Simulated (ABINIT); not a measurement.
# SnS2 (Berndtite-2T): G0W0 with ABINIT, start to end, part 2 of 3

How does a plane-wave GW calculation on SnS2 (Berndtite-2T) run from the first input to the gap?

ABINIT 10.8.3; LDA and many-body steps on it, plane waves. Known limits of the many-body steps: not at the basis limit; no spin-orbit coupling; coarse k mesh.

So far. Step 2 (Ground state): The gap is indirect, with the least direct gap 0.44 eV higher.

The database entry behind the starting cell differs from later determinations by our own check (c about 0.5 % short), so it need not match the best structure at ambient conditions.

**3. Bands along the symmetry lines**

Level of this step: DFT, LDA, plane waves, norm-conserving pseudopotentials (ABINIT).

The cheap functional maps the bands first; the places of the edges decide which points the dearer methods must see.

File run.abi:

```
acell 3*1.0 Angstrom
rprim 
  3.639000000016 -0.000000000004 0.000000000000
  -1.819500000005 3.151466444388 0.000000000000
  0.000000000000 0.000000000000 5.868000000000
ntypat 2
znucl 50 16
natom 3
typat 1 2 2
xred 
  0.000000000000 0.000000000000 0.000000000000
  0.333333333333 0.666666666667 0.250000000000
  0.666666666667 0.333333333333 0.750000000000
pp_dirpath "pseudos"
pseudos "Sn.upf, S.upf"
ecut 38
iscf -2
irdden 1
kptopt 0
nkpt 75
kpt 
  0.00000000 0.00000000 0.00000000
  0.06250000 0.00000000 0.00000000
  0.12500000 0.00000000 0.00000000
  0.18750000 0.00000000 0.00000000
  0.25000000 0.00000000 0.00000000
  0.31250000 0.00000000 0.00000000
  0.37500000 0.00000000 0.00000000
  0.43750000 0.00000000 0.00000000
  0.50000000 0.00000000 0.00000000
  0.47916667 0.04166667 0.00000000
  0.45833333 0.08333333 0.00000000
  0.43750000 0.12500000 0.00000000
  0.41666666 0.16666666 0.00000000
  0.39583333 0.20833333 0.00000000
  0.37500000 0.25000000 0.00000000
  0.35416666 0.29166666 0.00000000
  0.33333333 0.33333333 0.00000000
  0.29166666 0.29166666 0.00000000
  0.25000000 0.25000000 0.00000000
  0.20833333 0.20833333 0.00000000
  0.16666666 0.16666666 0.00000000
  0.12500000 0.12500000 0.00000000
  0.08333333 0.08333333 0.00000000
  0.04166667 0.04166667 0.00000000
  0.00000000 0.00000000 0.00000000
  0.00000000 0.00000000 0.06250000
  0.00000000 0.00000000 0.12500000
  0.00000000 0.00000000 0.18750000
  0.00000000 0.00000000 0.25000000
  0.00000000 0.00000000 0.31250000
  0.00000000 0.00000000 0.37500000
  0.00000000 0.00000000 0.43750000
  0.00000000 0.00000000 0.50000000
  0.06250000 0.00000000 0.50000000
  0.12500000 0.00000000 0.50000000
  0.18750000 0.00000000 0.50000000
  0.25000000 0.00000000 0.50000000
  0.31250000 0.00000000 0.50000000
  0.37500000 0.00000000 0.50000000
  0.43750000 0.00000000 0.50000000
  0.50000000 0.00000000 0.50000000
  0.47916667 0.04166667 0.50000000
  0.45833333 0.08333333 0.50000000
  0.43750000 0.12500000 0.50000000
  0.41666666 0.16666666 0.50000000
  0.39583333 0.20833333 0.50000000
  0.37500000 0.25000000 0.50000000
  0.35416666 0.29166666 0.50000000
  0.33333333 0.33333333 0.50000000
  0.29166666 0.29166666 0.50000000
  0.25000000 0.25000000 0.50000000
  0.20833333 0.20833333 0.50000000
  0.16666666 0.16666666 0.50000000
  0.12500000 0.12500000 0.50000000
  0.08333333 0.08333333 0.50000000
  0.04166667 0.04166667 0.50000000
  0.00000000 0.00000000 0.50000000
  0.50000000 0.00000000 0.50000000
  0.50000000 0.00000000 0.43750000
  0.50000000 0.00000000 0.37500000
  0.50000000 0.00000000 0.31250000
  0.50000000 0.00000000 0.25000000
  0.50000000 0.00000000 0.18750000
  0.50000000 0.00000000 0.12500000
  0.50000000 0.00000000 0.06250000
  0.50000000 0.00000000 0.00000000
  0.33333333 0.33333333 0.50000000
  0.33333333 0.33333333 0.43750000
  0.33333333 0.33333333 0.37500000
  0.33333333 0.33333333 0.31250000
  0.33333333 0.33333333 0.25000000
  0.33333333 0.33333333 0.18750000
  0.33333333 0.33333333 0.12500000
  0.33333333 0.33333333 0.06250000
  0.33333333 0.33333333 0.00000000
istwfk *1
nband 27
nbdbuf 5
tolwfr 1e-07
nstep 50
prtwf 0
prtvol 0
indata_prefix "in"
outdata_prefix "out"
tmpdata_prefix "tmp"
```

Started as:

```sh
$ OMP_NUM_THREADS=1 mpirun -n 8 abinit run.abi > log
```

Numbers of over 12 decimals in the logs are rounded to 6 here.

The log of the run:

```text
.Version 10.8.3 of ABINIT. v10.8.2 released Aug 2026.

 Symmetries : space group P-3 m 1 (#164); Bravais hP (primitive hexag.)
[... echo of the input left out ...]
== DATASET  1 ==================================================================
-   mpi_nproc: 8, omp_nthreads: 1 (-1 if OMP is not activated)

--- !DatasetInfo
iteration_state: {dtset: 1, }
dimensions: {natom: 3, nkpt: 75, mband: 27, nsppol: 1, nspinor: 1, nspden: 1, mpw: 5155, }
cutoff_energies: {ecut:  38.0, pawecutdg:  -1.0, }
electrons: {nelect:   3.40000000E+01, charge:   0.00000000E+00, occopt:   1.00000000E+00, tsmear:   1.00000000E-02, }

 Real(R)+Recip(G) space primitive vectors, cartesian coordinates (Bohr,Bohr^-1):
 R(1)=  6.8767134  0.0000000  0.0000000  G(1)=  0.1454183  0.0839573  0.0000000
 R(2)= -3.4383567  5.9554085  0.0000000  G(2)=  0.0000000  0.1679146  0.0000000
 R(3)=  0.0000000  0.0000000 11.0889129  G(3)=  0.0000000  0.0000000  0.0901802
 Unit cell volume ucvol=  4.5413131E+02 bohr^3
 Angles (23,13,12)=  9.00000000E+01  9.00000000E+01  1.20000000E+02 degrees

 getcut: wavevector=  0.0000  0.0000  0.0000  ngfft=  40  40  64
         ecut(hartree)=     38.000   => boxcut(ratio)=   2.07986

--- Pseudopotential description ------------------------------------------------
- Sn Generated using ONCVPSP code by D. R. Hamann
- 50.00000  22.00000  180309                  znucl, zion, pspdat
12 -1012 2 -1 1608                            pspcod,pspxc,lmax,lloc,mmax
     nproj     2     2     2
  pspatm : epsatm=   27.51067946
         --- l  ekb(1:nproj) -->
             0    9.730369   -0.593632
             1    3.965824   -0.290188
             2   -2.469055   -0.630375
 pspatm: atomic psp has been read  and splines computed

- S Generated using ONCVPSP code by D. R. Hamann
- 16.00000   6.00000  180309                  znucl, zion, pspdat
12 -1012 2 -1 1132                            pspcod,pspxc,lmax,lloc,mmax
     nproj     2     2     2
  pspatm : epsatm=    8.64647033
         --- l  ekb(1:nproj) -->
[...]
pspatm: atomic psp has been read  and splines computed

--------------------------------------------------------------------------------

================================================================================
 prteigrs : about to open file out_EIG
 Non-SCF case, kpt    1 (  0.00000  0.00000  0.00000), residuals and eigenvalues=
  4.48E-08  1.80E-08  2.70E-08  1.45E-08  4.75E-08  4.95E-08  1.49E-08  2.41E-08
  6.52E-08  5.47E-08  9.12E-08  3.23E-08  4.39E-08  6.50E-08  3.55E-08  7.65E-08
  6.83E-08  8.00E-08  4.02E-08  5.57E-08  7.01E-08  7.54E-08  5.21E-08  2.14E-06
[...]
-4.5529E+00 -2.9325E+00 -2.9325E+00 -2.9323E+00 -5.9677E-01 -5.9677E-01
 -5.9483E-01 -5.9384E-01 -5.9384E-01 -3.3940E-01 -2.6043E-01 -4.0637E-02
  1.4707E-01  1.4707E-01  1.5794E-01  1.5794E-01  1.7195E-01  2.3508E-01
[...]
Non-SCF case, kpt    2 (  0.06250  0.00000  0.00000), residuals and eigenvalues=
[...]
Non-SCF case, kpt    3 (  0.12500  0.00000  0.00000), residuals and eigenvalues=
[...]
Non-SCF case, kpt   74 (  0.33333  0.33333  0.06250), residuals and eigenvalues=
[...]
Non-SCF case, kpt   75 (  0.33333  0.33333  0.00000), residuals and eigenvalues=
[...]
3.7806E-02  3.7806E-02  5.0268E-02  1.1749E-01  1.1749E-01  2.3981E-01
  4.2384E-01  4.2384E-01  4.5108E-01  4.5275E-01  4.9310E-01  4.9310E-01
[...]
--- !ResultsGS
iteration_state: {dtset: 1, }
comment   : Summary of ground state results
lattice_vectors:
- [  6.8767134,  -0.0000000,   0.0000000, ]
- [ -3.4383567,   5.9554085,   0.0000000, ]
- [  0.0000000,   0.0000000,  11.0889129, ]
lattice_lengths: [   6.87671,    6.87671,   11.08891, ]
lattice_angles: [ 90.000,  90.000, 120.000, ] # degrees, (23, 13, 12)
lattice_volume:   4.5413131E+02
convergence: {deltae:  0.000E+00, res2:  0.000E+00, residm:  9.941E-08, diffor:  0.000E+00, }
etotal    :  -2.43644798E+02
entropy   :   0.00000000E+00
fermie    :   1.71947072E-01
cartesian_stress_tensor: null
pressure_GPa: null
xred      :
- [  0.0000E+00,   0.0000E+00,   0.0000E+00, Sn]
- [  3.3333E-01,   6.6667E-01,   2.5000E-01,  S]
- [  6.6667E-01,   3.3333E-01,   7.5000E-01,  S]
cartesian_forces: null
force_length_stats: {min: null, max: null, mean: null, }

 Integrated electronic density in atomic spheres:
 ------------------------------------------------
 Atom  Sphere_radius  Integrated_density
[...]
================================================================================

 ----iterations are completed or convergence reached----

 Mean square residual over all n,k,spin=   45.031E-09; max=  99.407E-09
 reduced coordinates (array xred) for    3 atoms
[...]
cartesian coordinates (angstrom) at end:
    1      0.000000     0.000000     0.000000
    2      2e-12     2.100978     1.467000
    3      1.819500     1.050489     4.401000
 length scales=  1.889726125908  1.889726125908  1.889726125908 bohr
              =  1.000000000000  1.000000000000  1.000000000000 angstroms
 prteigrs : about to open file out_EIG
 Eigenvalues (hartree) for nkpt=  75  k points:
 kpt#   1, nband= 27, wtk=  1.00000, kpt=  0.0000  0.0000  0.0000 (reduced coord)
[...]
kpt#   2, nband= 27, wtk=  1.00000, kpt=  0.0625  0.0000  0.0000 (reduced coord)
[...]
kpt#   3, nband= 27, wtk=  1.00000, kpt=  0.1250  0.0000  0.0000 (reduced coord)
[...]
kpt#  74, nband= 27, wtk=  1.00000, kpt=  0.3333  0.3333  0.0625 (reduced coord)
[...]
0.62289    0.62631    0.65047
 kpt#  75, nband= 27, wtk=  1.00000, kpt=  0.3333  0.3333  0.0000 (reduced coord)
[...]
-0.59278   -0.24436   -0.24436   -0.09990    0.03781    0.03781    0.05027    0.11749
   0.11749    0.23981    0.42384    0.42384    0.45108    0.45275    0.49310    0.49310
   0.62333    0.62360    0.64311

== END DATASET(S) ==============================================================
================================================================================

 -outvars: echo values of variables after computation  --------
            nband          27
             nkpt          75
          spgroup         164
 [... the other variables as echoed above ...]

 Calculation completed.
```

Wall time 18 s (8 MPI ranks of Arm Neoverse V2, shared host); peak memory 0.67 GiB; 2.4 min of CPU time.

Numbers from this step:

```yaml
gap: 1.228 eV
k_of_the_valence_top: 0.0417, 0.0417, 0
k_of_the_conduction_bottom: 0.5, 0, 0.3125
least_direct_gap: 1.718 eV
```

The gap is 1.228 eV, −0.048 eV from the run before at this level.

Electronic bands along the path, in eV, zero at the top of the highest filled band:

| point | band 14 | band 15 | band 16 | band 17 | band 18 | band 19 | band 20 | band 21 |
| --- | --- | --- | --- | --- | --- | --- | --- | --- |
| Γ | -0.69 | -0.39 | -0.39 | -0.01 | 1.71 | 3.43 | 5.26 | 5.26 |
| halfway | -2.27 | -1.93 | -0.21 | -0.17 | 2.45 | 4.48 | 6.00 | 6.13 |
| M | -2.84 | -2.64 | -1.12 | -0.32 | 1.55 | 4.25 | 5.73 | 5.95 |
| halfway | -3.28 | -2.79 | -1.25 | -1.16 | 1.94 | 5.63 | 5.85 | 6.63 |
| K | -3.66 | -3.32 | -1.49 | -1.49 | 1.84 | 6.84 | 6.84 | 7.59 |
| halfway | -3.40 | -1.34 | -1.23 | -0.17 | 2.64 | 5.53 | 5.57 | 6.27 |
| Γ | -0.69 | -0.39 | -0.39 | -0.01 | 1.71 | 3.43 | 5.26 | 5.26 |
| halfway | -0.74 | -0.74 | -0.31 | -0.31 | 2.46 | 3.48 | 5.12 | 5.12 |
| A | -0.77 | -0.77 | -0.25 | -0.25 | 2.94 | 3.51 | 4.99 | 4.99 |
| halfway | -1.79 | -1.68 | -1.39 | -0.43 | 2.18 | 4.94 | 6.13 | 6.25 |
| L | -2.47 | -1.87 | -0.79 | -0.69 | 1.31 | 4.47 | 5.31 | 6.22 |
| halfway | -3.55 | -2.67 | -0.60 | -0.42 | 2.21 | 4.99 | 5.75 | 6.10 |
| H | -4.20 | -3.72 | -0.37 | -0.37 | 2.93 | 5.16 | 5.16 | 6.88 |
| halfway | -2.70 | -1.82 | -0.92 | -0.80 | 2.62 | 5.15 | 6.19 | 6.26 |
| A | -0.77 | -0.77 | -0.25 | -0.25 | 2.94 | 3.51 | 4.99 | 4.99 |
| jump to L | -2.47 | -1.87 | -0.79 | -0.69 | 1.31 | 4.47 | 5.31 | 6.22 |
| halfway | -2.56 | -2.44 | -0.77 | -0.50 | 1.27 | 4.35 | 6.05 | 6.35 |
| M | -2.84 | -2.64 | -1.12 | -0.32 | 1.55 | 4.25 | 5.73 | 5.95 |
| jump to H | -4.20 | -3.72 | -0.37 | -0.37 | 2.93 | 5.16 | 5.16 | 6.88 |
| halfway | -3.97 | -3.53 | -0.92 | -0.92 | 2.35 | 5.93 | 5.93 | 7.25 |
| K | -3.66 | -3.32 | -1.49 | -1.49 | 1.84 | 6.84 | 6.84 | 7.59 |

**4. Empty states on the mesh, 3×3×2 mesh, 819 bands**

The sums over transitions need many empty states on a uniform mesh; this step solves for them.

File run.abi:

```
acell 3*1.0 Angstrom
rprim 
  3.639000000016 -0.000000000004 0.000000000000
  -1.819500000005 3.151466444388 0.000000000000
  0.000000000000 0.000000000000 5.868000000000
ntypat 2
znucl 50 16
natom 3
typat 1 2 2
xred 
  0.000000000000 0.000000000000 0.000000000000
  0.333333333333 0.666666666667 0.250000000000
  0.666666666667 0.333333333333 0.750000000000
pp_dirpath "pseudos"
pseudos "Sn.upf, S.upf"
ecut 38
ngkpt 3 3 2
nshiftk 1
shiftk 0 0 0
kptopt 1
chksymbreak 0
irdden 1
istwfk *1
nband 819
prtvol 0
optdriver 6
gwr_task "HDIAGO"
paral_kgb 0
occopt 1
indata_prefix "in"
outdata_prefix "out"
tmpdata_prefix "tmp"
```

The log of the run:

```text
[banner, memory and clock lines left out]
.Version 10.8.3 of ABINIT. v10.8.2 released Aug 2026.

 Symmetries : space group P-3 m 1 (#164); Bravais hP (primitive hexag.)
[... echo of the input left out ...]
== DATASET  1 ==================================================================
-   mpi_nproc: 8, omp_nthreads: 1 (-1 if OMP is not activated)

--- !DatasetInfo
iteration_state: {dtset: 1, }
dimensions: {natom: 3, nkpt: 6, mband: 819, nsppol: 1, nspinor: 1, nspden: 1, mpw: 5155, }
cutoff_energies: {ecut:  38.0, pawecutdg:  -1.0, }
electrons: {nelect:   3.40000000E+01, charge:   0.00000000E+00, occopt:   1.00000000E+00, tsmear:   1.00000000E-02, }

.Using double precision arithmetic; gwpc =  8

- Reading GS density from: in_DEN

--- Pseudopotential description ------------------------------------------------
- Sn Generated using ONCVPSP code by D. R. Hamann
- 50.00000  22.00000  180309                  znucl, zion, pspdat
12 -1012 2 -1 1608                            pspcod,pspxc,lmax,lloc,mmax
     nproj     2     2     2
  pspatm : epsatm=   27.51067946
         --- l  ekb(1:nproj) -->
             0    9.730369   -0.593632
             1    3.965824   -0.290188
             2   -2.469055   -0.630375
 pspatm: atomic psp has been read  and splines computed

- S Generated using ONCVPSP code by D. R. Hamann
- 16.00000   6.00000  180309                  znucl, zion, pspdat
12 -1012 2 -1 1132                            pspcod,pspxc,lmax,lloc,mmax
     nproj     2     2     2
  pspatm : epsatm=    8.64647033
         --- l  ekb(1:nproj) -->
             0    6.829465    0.577472
             1    3.264508    0.889325
             2   -2.858321   -0.603195
 pspatm: atomic psp has been read  and splines computed

   1.52332308E+03                                ecore*ucvol(ha*bohr**3)

 Total charge density [el/Bohr^3]
)     Maximum=    3.3195E+00  at reduced coord.    0.9500    0.9000    0.9844
)     Minimum=    1.5040E-03  at reduced coord.    0.0000    0.0000    0.5000
   Integrated=    3.4000E+01

 === KS gaps after direct diagonalization ===
 Direct band gap semiconductor
 Fundamental gap:     1.718 (eV)
   VBM:     4.679 (eV) at k: [ 0.0000E+00,  0.0000E+00,  0.0000E+00]
   CBM:     6.397 (eV) at k: [ 0.0000E+00,  0.0000E+00,  0.0000E+00]
 Direct gap:         1.718 (eV) at k: [ 0.0000E+00,  0.0000E+00,  0.0000E+00]

== END DATASET(S) ==============================================================

 -outvars: echo values of variables after computation  --------
           etotal      0.0000000000E+00
            nband         819
             nkpt           6
          spgroup         164
 [... the other variables as echoed above ...]

 Calculation completed.
```

Elapsed: 88 s, on 8 MPI ranks; peak memory 11 GiB; 12 min of CPU time.

This step gave:

- gap: 1.718 eV
- k of the valence top: 0, 0, 0
- k of the conduction bottom: 0, 0, 0
- least direct gap: 1.718 eV
- k points computed: 6
- lowest point of the top converged band, above the valence top: 287.0185 eV

On this mesh the gap is 1.718 eV. The earlier step found 1.276 eV, so this mesh misses an edge.

**5. Screening, 3×3×2 mesh, 811 bands, screening to 375.5 eV**

The RPA dielectric matrix is built and inverted for each q.

This step: RPA screening on LDA, plane waves, norm-conserving pseudopotentials.

run.abi: that of step 4 with these lines changed.

```diff
@@ -21,10 +21,11 @@
 chksymbreak 0
-irdden 1
 istwfk *1
-nband 819
-prtvol 0
-optdriver 6
-gwr_task "HDIAGO"
-paral_kgb 0
 occopt 1
+irdwfk 1
+optdriver 3
+nband 811
+ecuteps 13.8
+inclvkb 2
+awtr 1
+symchi 1
 indata_prefix "in"
```

The log of the run:

```text
.Version 10.8.3 of ABINIT. v10.8.2 released Aug 2026.

 Symmetries : space group P-3 m 1 (#164); Bravais hP (primitive hexag.)
[... echo of the input left out ...]
== DATASET  1 ==================================================================
-   mpi_nproc: 8, omp_nthreads: 1 (-1 if OMP is not activated)

--- !DatasetInfo
iteration_state: {dtset: 1, }
dimensions: {natom: 3, nkpt: 6, mband: 811, nsppol: 1, nspinor: 1, nspden: 1, mpw: 5155, }
cutoff_energies: {ecut:  38.0, pawecutdg:  -1.0, }
electrons: {nelect:   3.40000000E+01, charge:   0.00000000E+00, occopt:   1.00000000E+00, tsmear:   1.00000000E-02, }

 SCREENING: Calculation of the susceptibility and dielectric matrices

 Based on a program developped by R.W. Godby, V. Olevano, G. Onida, and L. Reining.
 Incorporated in ABINIT by V. Olevano, G.-M. Rignanese, and M. Torrent.
.Using double precision arithmetic ; gwpc =  8

[... cell and pseudopotentials left out ...]
--------------------------------------------------------------------------------

 ==== K-mesh for the wavefunctions ====
 Number of points in the irreducible wedge :     6
[... list of points left out ...]
 Together with 12 symmetry operations and time-reversal symmetry
 yields    18 points in the full Brillouin Zone.

 ==== Q-mesh for the screening function ====
 Number of points in the irreducible wedge :     6
[... list of points left out ...]
 Together with 12 symmetry operations and time-reversal symmetry
 yields    18 points in the full Brillouin Zone.

 setmesh: FFT mesh size selected  =    27x   27x   50
          total number of points  =        36450

 vcoul_init : cutoff-mode = AUXILIARY_FUNCTION
 q-points for optical limit:   1
     1)      0.000010    0.000020    0.000030

- screening: taking advantage of time-reversal symmetry
- Maximum band index for partially occupied states nbvw = 17
- Remaining bands to be divided among processors   nbcw = 794
- Number of bands treated by each node ~99

 Number of electrons calculated from density =   34.0000; Expected =   34.0000
 average of density, n =  0.074868
 r_s =    1.4719
 omega_plasma =   26.3939 [eV]

 calculating chi0 at frequencies [eV] :
  1    0.000000E+00    0.000000E+00
  2    0.000000E+00    2.639395E+01

--------------------------------------------------------------------------------
  q-point number  1        q = ( 0.000000, 0.000000, 0.000000) [r.l.u.]
--------------------------------------------------------------------------------
[... chi0 elements left out ...]
 For q-point:  0.000010 0.000020 0.000030
  dielectric constant =  12.7658
  dielectric constant without local fields =  14.7490

  Average fulfillment of the sum rule on Im[epsilon] for q-point    1 :     96.51  [%]
[... wings left out ...]
  q-point number  2        q = ( 0.333333, 0.000000, 0.000000) [r.l.u.]
--------------------------------------------------------------------------------
[... chi0 elements left out ...]
  Average fulfillment of the sum rule on Im[epsilon] for q-point    2 :     97.46  [%]

 [... 4 further q-points ...]
```

Run time: 5.8 min. Hardware: 8 MPI ranks; peak memory 4.8 GiB; 46 min of CPU time.

This step gave:

```
ε∞ with local fields, on this mesh, along the program's q direction : 12.77
the same without local fields                                       : 14.75
plasma frequency                                                    : 26.39 eV
plane waves in the screening matrix                                 : 1099
```

Local fields lower ε∞ by 13 %. On a Γ-centred mesh this coarse the value itself is usually too large, while a short band sum pulls it down.

(Part 2 of 3 ends here.)

[Paths, hosts, dates, memory and timing lines, banners, echoed tables and standing remarks are left out of the program output.]

[Logs are printed without paths, hosts, clocks, repeated set-up lines and the standing remarks that a program may print on its own settings, such as how far it seeks lower states.]

[Runs of the session that timed out or met a known fault of the program may be left out.]

[Hosts, paths, dates, database ids (printed as entryN), source tags and the programs' standing remarks are cut or masked in the printed files.]

[G0W0 gaps are taken among the corrected bands and points alone; a level outside them can change the order at an edge.]

[Where the unnamed code stands beside ABINIT at settings called matched, ABINIT's density can come from a denser mesh and the files from another edition; pairs whose starting gaps differed by over 0.03 eV were left out, so agreement reads better than it is.]
